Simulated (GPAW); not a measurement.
Two runs on H6PbCBr3N (Pm).

It takes space group Pm (No. 6, monoclinic). The conventional cell has a = 6.039 Å, b = 6.060 Å, c = 6.128 Å, α = 90.00°, β = 90.07°, γ = 90.00°. H has 1 N at 1.04 Å nearest. H has 1 C at 1.09 Å nearest. Nearest to H lie 1 C at 1.10 Å. Nearest to Pb lie 6 Br at 2.98 to 3.11 Å. Nearest to C lie 3 H at 1.09 to 1.10 Å and 1 N at 1.49 Å. Farther neighbours and most contacts between anions are not listed.

```xyz
12
Lattice="6.0385 0.0000 0.0000 0.0000 6.0597 0.0000 -0.0077 0.0000 6.1282" Properties=species:S:1:pos:R:3 pbc="T T T"
H     1.3105    5.2241    5.9332
H     1.0720    0.0000    1.2173
H     4.9819    5.1625    0.3776
H     5.2433    0.0000    4.9743
H     4.9819    0.8972    0.3776
H     1.3105    0.8356    5.9332
Pb    2.8662    3.0298    2.9292
C     5.4108    0.0000    6.0578
Br    2.5893    3.0298    5.9612
Br    2.6219    0.0000    3.1420
Br    5.8331    3.0298    2.7009
N     0.8488    0.0000    0.1990
```

The cell and positions are those that the Materials Project relaxed with its own functionals (PBE, PBE+U or r2SCAN), kept fixed. Spin-orbit coupling is left out unless a run names it.

The first (GPAW, G0W0 on LDA, PAW, 2×2×2 mesh, 266 bands, screening to 65 eV, Godby-Needs plasmon pole) moved the gap on the mesh from 1.90 eV to 3.03 eV.

Q: What gap does the second give (GPAW, G0W0 with rALDA vertex on LDA, PAW, 2×2×2 mesh, 124 bands, screening to 39 eV, Godby-Needs plasmon pole)?

3.11 eV, that is +0.08 eV from the first. 

These stock PAW sets were not made for GW; the filled d or f shell of Br lies in the frozen core, which bears on start and correction.

In the G0W0 with rALDA vertex run levels were corrected at 2 k points alone, so a gap called «on the mesh» is the least over those, and an edge elsewhere would be missed.

Measured cost of this study's runs, whether or not they are used above (GPAW, LDA, H6PbCBr3N, 12 atoms, k-mesh 2×2×2, cutoff 600 eV), all on 8 MPI ranks of Intel Xeon 6975P-C (Granite Rapids), shared host:

| run | bands | screening cutoff | frequencies | wall time |
| --- | --- | --- | --- | --- |
| states at fixed density | 276 | – | – | 77 s |
| GW | 266 | 65 eV | plasmon pole | 14 min |
| GW | 124 | 39 eV | plasmon pole | 3.8 min |

Each time is that of one step. Some steps read the files of earlier runs, which need not all be listed here.

[Paths, hosts, dates, memory and timing lines, banners, echoed tables and standing remarks are left out of the program output.]

[Logs are printed without paths, hosts, clocks, repeated set-up lines and the standing remarks that a program may print on its own settings, such as how far it seeks lower states.]

[Runs of the session that timed out or met a known fault of the program may be left out.]

[Hosts, paths, dates, database ids (printed as entryN), source tags and the programs' standing remarks are cut or masked in the printed files.]
